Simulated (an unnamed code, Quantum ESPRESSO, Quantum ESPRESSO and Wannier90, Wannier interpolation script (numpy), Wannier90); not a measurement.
# MnRh: intrinsic Hall effects

How large a transverse current does the Berry curvature of MnRh drive, and how does it follow the filling?

Main program and level: Quantum ESPRESSO and Wannier90; PBE, plane waves, spinors with spin–orbit coupling; Wannier interpolation.

### 1. The structure

It takes space group Pm-3m (No. 221, cubic). Conventional cell: a = 3.044 Å, b = 3.044 Å, c = 3.044 Å, α = 90.00°, β = 90.00°, γ = 90.00°. Mn has 8 Rh at 2.64 Å nearest. Nearest to Rh lie 8 Mn at 2.64 Å. Farther neighbours are not listed.

The cell is taken from the Crystallography Open Database. 

### 2. Self-consistent run

Without spin–orbit coupling the anomalous Hall conductivity of a collinear magnet vanishes, so the run uses two-component states. It also sets the energy scale for the windows of the Wannier step. With the coupling on, the direction of the moments lowers the symmetry and decides which components may be finite.

Starting order: parallel moments, majority spin along (0.00, 0.00, 1.00).

scf.in

```
&control
  calculation = 'scf', prefix = 'w', outdir = './tmp', pseudo_dir = './pseudo'
/
&system
  ibrav = 0, nat = 2, ntyp = 2
  ecutwfc = 82
  occupations = 'smearing', smearing = 'fd', degauss = 0.003675
  nbnd = 55
  noncolin = .true., lspinorb = .true.
  starting_magnetization(1) = 0.350, angle1(1) = 0.0000, angle2(1) = 0.0000
/
&electrons
  conv_thr = 1e-09, mixing_beta = 0.4, mixing_mode = 'plain', electron_maxstep = 100
/
CELL_PARAMETERS angstrom
 3.04400000 0.00000000 0.00000000
 0.00000000 3.04400000 0.00000000
 0.00000000 0.00000000 3.04400000
ATOMIC_SPECIES
 Mn 1.0 Mn.upf
 Rh 1.0 Rh.upf
ATOMIC_POSITIONS crystal
 Mn 0.00000000 0.00000000 0.00000000
 Rh 0.50000000 0.50000000 0.50000000
K_POINTS automatic
 7 7 7 0 0 0
```

Started as:

```sh
$ OMP_NUM_THREADS=1 mpirun -n 2 pw.x -nk 2 -in scf.in > scf.out
```

The log of the run:

```text
[excerpt: banner, timings and solver notes left out]
Program PWSCF v.7.5 starts
     bravais-lattice index     =            0
     lattice parameter (alat)  =       5.7523  a.u.
     unit-cell volume          =     190.3402 (a.u.)^3
     number of atoms/cell      =            2
     number of atomic types    =            2
     number of electrons       =        32.00
     number of Kohn-Sham states=           55
     kinetic-energy cutoff     =      82.0000  Ry
     charge density cutoff     =     328.0000  Ry
     scf convergence threshold =      1.0E-09
     mixing beta               =       0.4000
     number of iterations used =            8  plain     mixing
     Exchange-correlation= PBE
                           (   1   4   3   4   0   0   0)
     Noncollinear calculation with spin-orbit
     celldm(1)=   5.752326  celldm(2)=   0.000000  celldm(3)=   0.000000
     celldm(4)=   0.000000  celldm(5)=   0.000000  celldm(6)=   0.000000
     crystal axes: (cart. coord. in units of alat)
               a(1) = (   1.000000   0.000000   0.000000 )
               a(2) = (   0.000000   1.000000   0.000000 )
               a(3) = (   0.000000   0.000000   1.000000 )
     reciprocal axes: (cart. coord. in units 2 pi/alat)
               b(1) = (  1.000000  0.000000  0.000000 )
               b(2) = (  0.000000  1.000000  0.000000 )
               b(3) = (  0.000000  0.000000  1.000000 )
     PseudoPot. # 1 for Mn read from file:
     ./pseudo/Mn.upf
     Pseudo is Norm-conserving + core correction, Zval = 15.0
     Generated using ONCVPSP code by D. R. Hamann
     PseudoPot. # 2 for Rh read from file:
     ./pseudo/Rh.upf
     Pseudo is Norm-conserving + core correction, Zval = 17.0
     Generated using ONCVPSP code by D. R. Hamann
     atomic species   valence    mass     pseudopotential
     Mn               15.00     1.00000     Mn( 1.00)
     Rh               17.00     1.00000     Rh( 1.00)
     16 Sym. Ops., with inversion, found
   Cartesian axes
     site n.     atom                  positions (alat units)
         1        Mn     tau(   1) = (   0.0000000   0.0000000   0.0000000  )
         2        Rh     tau(   2) = (   0.5000000   0.5000000   0.5000000  )
     number of k points=    40  Fermi-Dirac smearing, width (Ry)=  0.0037
                       cart. coord. in units 2pi/alat
        k(    1) = (   0.0000000   0.0000000   0.0000000), wk =   0.0029155
        k(    2) = (   0.0000000   0.0000000   0.1428571), wk =   0.0058309
[... cut ...]
    16.5808  16.9281  17.2014  17.4953  17.5442  17.8748  18.2389  18.3205
    19.5405  19.6017  20.3851  20.5318  21.2054  21.4238  22.1079  22.8049
    25.8560  27.0067  27.0544  28.1031  31.6221  32.3587  33.0039  33.3907
    33.7160  34.5687  36.1127  36.3101  41.4773  41.7807  42.0739
          k = 0.2857 0.4286 0.2857 (  2378 PWs)   bands (ev):
   -62.3219 -59.9264 -59.5116 -58.7250 -31.7112 -31.3050 -30.8099 -30.4021
   -30.2802 -27.7290 -27.3146 -26.9925 -26.6592 -26.4837 -26.3427 -26.2246
    13.9689  14.4637  14.5099  14.6294  15.0293  15.2088  15.3094  15.5482
    15.6552  16.0573  16.3897  17.1948  17.3609  17.5546  17.6298  18.1056
    19.5306  19.6623  20.5924  20.8236  21.0681  22.5625  22.8956  24.1991
    27.6638  27.7582  28.6178  28.6821  29.7667  29.9731  30.5578  30.7988
    33.4402  34.1709  36.1122  36.4542  41.4845  41.8901  42.5150
          k = 0.4286 0.4286 0.2857 (  2385 PWs)   bands (ev):
   -62.3207 -59.9240 -59.5091 -58.7238 -31.7174 -31.3001 -30.8240 -30.4018
   -30.2916 -27.7399 -27.3077 -26.9995 -26.6763 -26.4850 -26.3555 -26.2438
    13.8943  14.3800  14.4657  14.5700  14.7472  15.1489  15.2413  15.8622
    15.9376  16.1142  17.2098  17.2424  17.6474  17.7904  17.8172  18.1567
    19.2615  19.4811  20.8846  21.2008  22.2501  23.5989  23.7135  24.7648
    25.9660  27.0698  27.2324  28.2713  28.9706  29.7833  31.0078  31.0778
    31.7162  31.7898  33.5255  33.9034  43.3601  43.7152  43.9367
     the Fermi energy is    18.3906 ev
!    total energy              =    -452.40064789 Ry
     estimated scf accuracy    <          5.3E-10 Ry
     smearing contrib. (-TS)   =      -0.00137356 Ry
     internal energy E=F+TS    =    -452.39927433 Ry
     The total energy is F=E-TS. E is the sum of the following terms:
     one-electron contribution =    -146.09310801 Ry
     hartree contribution      =      92.83746289 Ry
     xc contribution           =     -74.51700962 Ry
     ewald contribution        =    -324.62661960 Ry
     total magnetization       =    -0.00    -0.00     4.07 Bohr mag/cell
     absolute magnetization    =     4.15 Bohr mag/cell
     convergence has been achieved in  12 iterations
     XML data file, charge density, pseudopotentials, collected wavefunctions
     Called by init_run:
     Called by electrons:
     Called by c_bands:
     Called by *egterg:
     Called by h_psi:
                                        0.00s GPU  (     901 calls)
     General routines
     Parallel routines
=------------------------------------------------------------------------------=
   JOB DONE.
=------------------------------------------------------------------------------=
=------------------------------------------------------------------------------=
   JOB DONE.
=------------------------------------------------------------------------------=
```

It took 80 s on 2 MPI ranks of Arm Neoverse V2, shared host; 2.7 min of CPU time.

Read from the output:

```
Fermi energy           : 18.39 eV
magnetization          : 0, 0, 4.07 μB
absolute magnetization : 4.15 μB
```

Spin moment in the sphere by atom:

| atom | x (μB) | y (μB) | z (μB) | size |
| --- | --- | --- | --- | --- |
| Mn1 | 0.00 | 0.00 | 3.52 | 3.52 |
| Rh2 | 0.00 | 0.00 | 0.46 | 0.46 |

The run ends ferromagnetic, in the typed pattern.

### 3. Reference path

A path that lies mostly off the mesh serves as the test of the interpolation.

bands.in

```
&control
  calculation = 'bands', prefix = 'w', outdir = './tmp', pseudo_dir = './pseudo', verbosity = 'low'
/
&system
  ibrav = 0, nat = 2, ntyp = 2
  ecutwfc = 82
  occupations = 'smearing', smearing = 'fd', degauss = 0.003675
  nbnd = 55
  noncolin = .true., lspinorb = .true.
  starting_magnetization(1) = 0.350, angle1(1) = 0.0000, angle2(1) = 0.0000
/
&electrons
  conv_thr = 1e-09, mixing_beta = 0.4, mixing_mode = 'plain', electron_maxstep = 100, diago_full_acc = .true.
/
CELL_PARAMETERS angstrom
 3.04400000 0.00000000 0.00000000
 0.00000000 3.04400000 0.00000000
 0.00000000 0.00000000 3.04400000
ATOMIC_SPECIES
 Mn 1.0 Mn.upf
 Rh 1.0 Rh.upf
ATOMIC_POSITIONS crystal
 Mn 0.00000000 0.00000000 0.00000000
 Rh 0.50000000 0.50000000 0.50000000
K_POINTS crystal_b
6
 0.00000000 0.00000000 0.00000000 10
 0.00000000 0.50000000 0.00000000 10
 0.50000000 0.50000000 0.00000000 10
 0.00000000 0.00000000 0.00000000 10
 0.50000000 0.50000000 0.50000000 10
 0.00000000 0.50000000 0.00000000 10
```

Started as:

```sh
$ OMP_NUM_THREADS=1 mpirun -n 2 pw.x -nk 2 -in bands.in > bands.out
```

The log of the run:

```text
[excerpt: banner, timings and solver notes left out]
[banner, memory and clock lines left out]
     bravais-lattice index     =            0
     lattice parameter (alat)  =       5.7523  a.u.
     unit-cell volume          =     190.3402 (a.u.)^3
     number of atoms/cell      =            2
     number of atomic types    =            2
     number of electrons       =        32.00
     number of Kohn-Sham states=           55
     kinetic-energy cutoff     =      82.0000  Ry
     charge density cutoff     =     328.0000  Ry
     Exchange-correlation= PBE
[...]
Error in routine cdiaghg (204):
     S matrix not positive definite
 %%%%%%%%%%%%%%%%%%%%%%%%%%%%%%%%%%%%%%%%%%%%%%%%%%%%%%%%%%%%%%%%%%%%%%%%%%%%%%
     stopping ...
MPI_ABORT was invoked on rank 0 in communicator MPI_COMM_WORLD
  Errorcode: 204
NOTE: invoking MPI_ABORT causes Open MPI to kill all MPI processes.
You may or may not see output from other processes, depending on
exactly when Open MPI kills them.
"abort". This may have caused other processes in the application to be
terminated by signals sent by prterun (as reported here).
"abort". This may have caused other processes in the application to be
terminated by signals sent by prterun (as reported here).
```

Elapsed: 3.1 s, on 2 MPI ranks.

The run ended with an error.

### 4. States on the Wannier mesh

This interface needs every point of a uniform mesh, without symmetry, and many empty states for the outer window.

nscf.in

```
&control
  calculation = 'nscf', prefix = 'w', outdir = './tmp', pseudo_dir = './pseudo', verbosity = 'low'
/
&system
  ibrav = 0, nat = 2, ntyp = 2
  ecutwfc = 82
  occupations = 'smearing', smearing = 'fd', degauss = 0.003675
  nbnd = 90
  noncolin = .true., lspinorb = .true.
  starting_magnetization(1) = 0.350, angle1(1) = 0.0000, angle2(1) = 0.0000
  nosym = .true., noinv = .true.
/
&electrons
  conv_thr = 1e-09, mixing_beta = 0.4, mixing_mode = 'plain', electron_maxstep = 100, diago_full_acc = .true.
/
CELL_PARAMETERS angstrom
 3.04400000 0.00000000 0.00000000
 0.00000000 3.04400000 0.00000000
 0.00000000 0.00000000 3.04400000
ATOMIC_SPECIES
 Mn 1.0 Mn.upf
 Rh 1.0 Rh.upf
ATOMIC_POSITIONS crystal
 Mn 0.00000000 0.00000000 0.00000000
 Rh 0.50000000 0.50000000 0.50000000
K_POINTS crystal
125
 0.0000000000 0.0000000000 0.0000000000 0.00800000
 0.0000000000 0.0000000000 0.2000000000 0.00800000
 0.0000000000 0.0000000000 0.4000000000 0.00800000
 ... (the rest of the uniform mesh)
```

Started as:

```sh
$ OMP_NUM_THREADS=1 mpirun -n 2 pw.x -nk 2 -in nscf.in > nscf.out
```

The log of the run:

```text
[excerpt: banner, timings and solver notes left out]
[banner, memory and clock lines left out]
     bravais-lattice index     =            0
     lattice parameter (alat)  =       5.7523  a.u.
     unit-cell volume          =     190.3402 (a.u.)^3
     number of atoms/cell      =            2
     number of atomic types    =            2
     number of electrons       =        32.00
     number of Kohn-Sham states=           90
     kinetic-energy cutoff     =      82.0000  Ry
     charge density cutoff     =     328.0000  Ry
[...]
new r_m :   0.3572 (alat units)  2.0549 (a.u.) for type    2
     The potential is recalculated from file :
     ./tmp/w.save/charge-density
     Starting wfcs are   40 randomized atomic wfcs +   50 random wfcs
     Band Structure Calculation
     End of band structure calculation
     Number of k-points >= 100: set verbosity='high' to print the bands.
     the Fermi energy is    18.3672 ev
     (compare with:    18.3906 eV, computed in scf)
     XML data file, pseudopotentials, collected wavefunctions
                                        0.00s GPU  (    2387 calls)
                                        0.00s GPU  (    2387 calls)
```

The job ended after 5.4 min (2 MPI ranks).

### 5. The interface to Wannier90

Overlaps between neighbouring points give spreads and the position operator; the spin matrices serve the spin current.

pw2wan.in

```
&inputpp
  outdir = './tmp', prefix = 'w', seedname = 'w'
  write_mmn = .true., write_amn = .true., write_spn = .true., spn_formatted = .true.
/
```

Started as:

```sh
$ OMP_NUM_THREADS=1 mpirun -n 2 pw2wannier90.x -in pw2wan.in > pw2wannier90.out
```

The log of the run:

```text
[excerpt: banner, timings and solver notes left out]
[banner, memory and clock lines left out]
     Reading nscf_save data
     ./tmp/w.save/
     IMPORTANT: XC functional enforced from input :
     Exchange-correlation= PBE
                           (   1   4   3   4   0   0   0)
     Any further DFT definition will be discarded
     Please, verify this is what you really want
     Reading collected, re-writing distributed wavefunctions
      Spin CASE ( non-collinear )
  Wannier mode is: standalone
  -----------------
  *** Reading nnkp
  -----------------
[...]
0.000000    0.000000    0.000000  1  1  1    1.000000
[... cut ...]
  *** Compute  A projections
  Number of local k points =      125
  AMN calculated
  ---------------
  *** Compute  M
  ---------------
  Number of local k points =      125
  MMN calculated
  ------------------
  *** Compute  Spin
  ------------------
  Number of local k points =      125
  SPIN calculated
  *** Orbital terms are not computed
  *** SHC terms are not computed
  ----------------
  *** Write bands
  ----------------
  *** Plot info is not printed
  *** Parity info is not printed
  ------------
  *** Stop pp
  ------------
     Internal routines:
     Internal routines:
```

Wall time 76 s (2 MPI ranks).

### 6. Subspace and localisation

Wannier90 first disentangles the subspace, then fixes the gauge.

w.win

```
num_wann = 36
num_bands = 74
exclude_bands = 1-16
dis_win_max = 64.64
dis_froz_max = 21.39
dis_num_iter = 200
dis_conv_tol = 1e-7
dis_mix_ratio = 0.8
num_iter = 200
conv_tol = 1e-6
conv_window = 4
num_print_cycles = 50
guiding_centres = true
spinors = true
spn_formatted = true
write_u_matrices = true
begin projections
f=0.000000,0.000000,0.000000:s;p;d
f=0.500000,0.500000,0.500000:s;p;d
end projections
begin unit_cell_cart
ang
 3.04400000 0.00000000 0.00000000
 0.00000000 3.04400000 0.00000000
 0.00000000 0.00000000 3.04400000
end unit_cell_cart
begin atoms_frac
Mn 0.00000000 0.00000000 0.00000000
Rh 0.50000000 0.50000000 0.50000000
end atoms_frac
mp_grid = 5 5 5
begin kpoints
 0.0000000000 0.0000000000 0.0000000000
 0.0000000000 0.0000000000 0.2000000000
 0.0000000000 0.0000000000 0.4000000000
 ... (the rest of the uniform mesh)
end kpoints
```

Started as:

```sh
$ OMP_NUM_THREADS=1 mpirun -n 2 wannier90.x w > wannier90.out
```

The log of the run:

```text
[excerpt: banners, tables of k-points and intermediate centres left out]
                                    SYSTEM
                                    ------
                              Lattice Vectors (Ang)
                    a_1     3.044000   0.000000   0.000000
                    a_2     0.000000   3.044000   0.000000
                    a_3     0.000000   0.000000   3.044000
                   Unit Cell Volume:      28.20551  (Ang^3)
                        Reciprocal-Space Vectors (Ang^-1)
                    b_1     2.064121   0.000000   0.000000
                    b_2     0.000000   2.064121   0.000000
                    b_3     0.000000   0.000000   2.064121
 *----------------------------------------------------------------------------*
 |   Site       Fractional Coordinate          Cartesian Coordinate (Ang)     |
 +----------------------------------------------------------------------------+
 | mn   1   0.00000   0.00000   0.00000   |    0.00000   0.00000   0.00000    |
 | rh   1   0.50000   0.50000   0.50000   |    1.52200   1.52200   1.52200    |
 *----------------------------------------------------------------------------*
                                ------------
                                K-POINT GRID
                                ------------
             Grid size =  5 x  5 x  5      Total points =  125
 *---------------------------------- MAIN ------------------------------------*
 |  Number of Wannier Functions               :                36             |
 |  Number of Objective Wannier Functions     :                36             |
 |  Number of input Bloch states              :                74             |
[... cut ...]
  WF centre and spread    4  ( -0.005409, -0.002168, -0.672280 )     0.87978203
  WF centre and spread    5  (  0.631908,  0.012178, -0.001411 )     0.86463386
  WF centre and spread    6  (  0.671728,  0.001998, -0.003247 )     0.87944404
  WF centre and spread    7  (  0.000745, -0.627899,  0.002443 )     0.86074251
  WF centre and spread    8  ( -0.003758,  0.672217, -0.001142 )     0.87967015
  WF centre and spread    9  (  0.004488, -0.014395, -0.616362 )     0.85351013
  WF centre and spread   10  (  0.004597,  0.001882,  0.670894 )     0.87886896
  WF centre and spread   11  (  0.002583,  0.000039,  0.005097 )     0.48899899
  WF centre and spread   12  (  0.000473,  0.000015, -0.002298 )     0.55097823
  WF centre and spread   13  ( -0.000069, -0.002569,  0.017267 )     0.49151551
  WF centre and spread   14  ( -0.000001,  0.000226, -0.000645 )     0.55087367
  WF centre and spread   15  ( -0.619933, -0.011099, -0.006884 )     0.85561424
  WF centre and spread   16  (  0.003637, -0.670948,  0.002037 )     0.87890302
  WF centre and spread   17  (  0.012956,  0.000465, -0.000020 )     0.49020944
  WF centre and spread   18  (  0.000029,  0.002372,  0.000015 )     0.55090839
  WF centre and spread   19  (  0.811420,  1.518192,  1.528204 )     0.94045504
  WF centre and spread   20  (  1.523194,  2.240038,  1.521501 )     0.94787308
  WF centre and spread   21  (  1.516835,  1.520305,  0.810813 )     0.94072159
  WF centre and spread   22  (  1.522027,  1.522250,  2.240108 )     0.94794483
  WF centre and spread   23  (  2.232892,  1.523654,  1.518634 )     0.94066618
  WF centre and spread   24  (  0.803865,  1.522812,  1.521916 )     0.94796129
  WF centre and spread   25  (  1.519298,  2.233114,  1.520886 )     0.94066688
  WF centre and spread   26  (  1.521583,  0.803952,  1.521987 )     0.94791732
  WF centre and spread   27  (  1.526446,  1.523493,  2.232276 )     0.94035021
  WF centre and spread   28  (  1.521908,  1.521775,  0.804074 )     0.94782309
  WF centre and spread   29  (  1.522465,  1.522013,  1.519962 )     0.73273006
  WF centre and spread   30  (  1.522033,  1.521999,  1.522196 )     0.72586662
  WF centre and spread   31  (  1.521997,  1.522173,  1.521594 )     0.73274851
  WF centre and spread   32  (  1.521999,  1.521980,  1.522382 )     0.72583375
  WF centre and spread   33  (  1.524669,  0.811549,  1.523617 )     0.94040116
  WF centre and spread   34  (  2.239959,  1.521229,  1.521834 )     0.94783171
  WF centre and spread   35  (  1.522000,  1.523533,  1.522005 )     0.73268267
  WF centre and spread   36  (  1.521422,  1.521970,  1.522003 )     0.72585615
  Sum of centres and spreads ( 27.396467, 27.395765, 27.396578 )    29.26641437
         Spreads (Ang^2)       Omega I      =    24.237924076
        ================       Omega D      =     0.002219052
                               Omega OD     =     5.026271246
    Final Spread (Ang^2)       Omega Total  =    29.266414374
 Writing checkpoint file w.chk... done
 *---------------------------------------------------------------------------*
 |                               PLOTTING                                    |
 *---------------------------------------------------------------------------*
 *===========================================================================*
 *===========================================================================*
 All done: wannier90 exiting
```

Hardware: 2 MPI ranks.

This step gave:

```
gauge-invariant spread : 24.24 Å²
diagonal spread        : 0.002219 Å²
off-diagonal spread    : 5.026 Å²
total spread           : 29.27 Å²
```

(Continued in part 2 of 2.)

[Logs and program files are shortened in this print: banners, set-up blocks, solver, clock and traceback lines can be left out without a mark of their own.]

[Logs are printed without paths, hosts, clocks, repeated set-up lines and the standing remarks that a program may print on its own settings, such as how far it seeks lower states.]

[Hosts, paths, dates, database ids (printed as entryN), source tags and the programs' standing remarks are cut or masked in the printed files.]

[Where a cell is said to come from a database of computed structures, the database is the Materials Project.]

[Lattice constants of own cells that a recipe calls measured were typed without a cited source.]
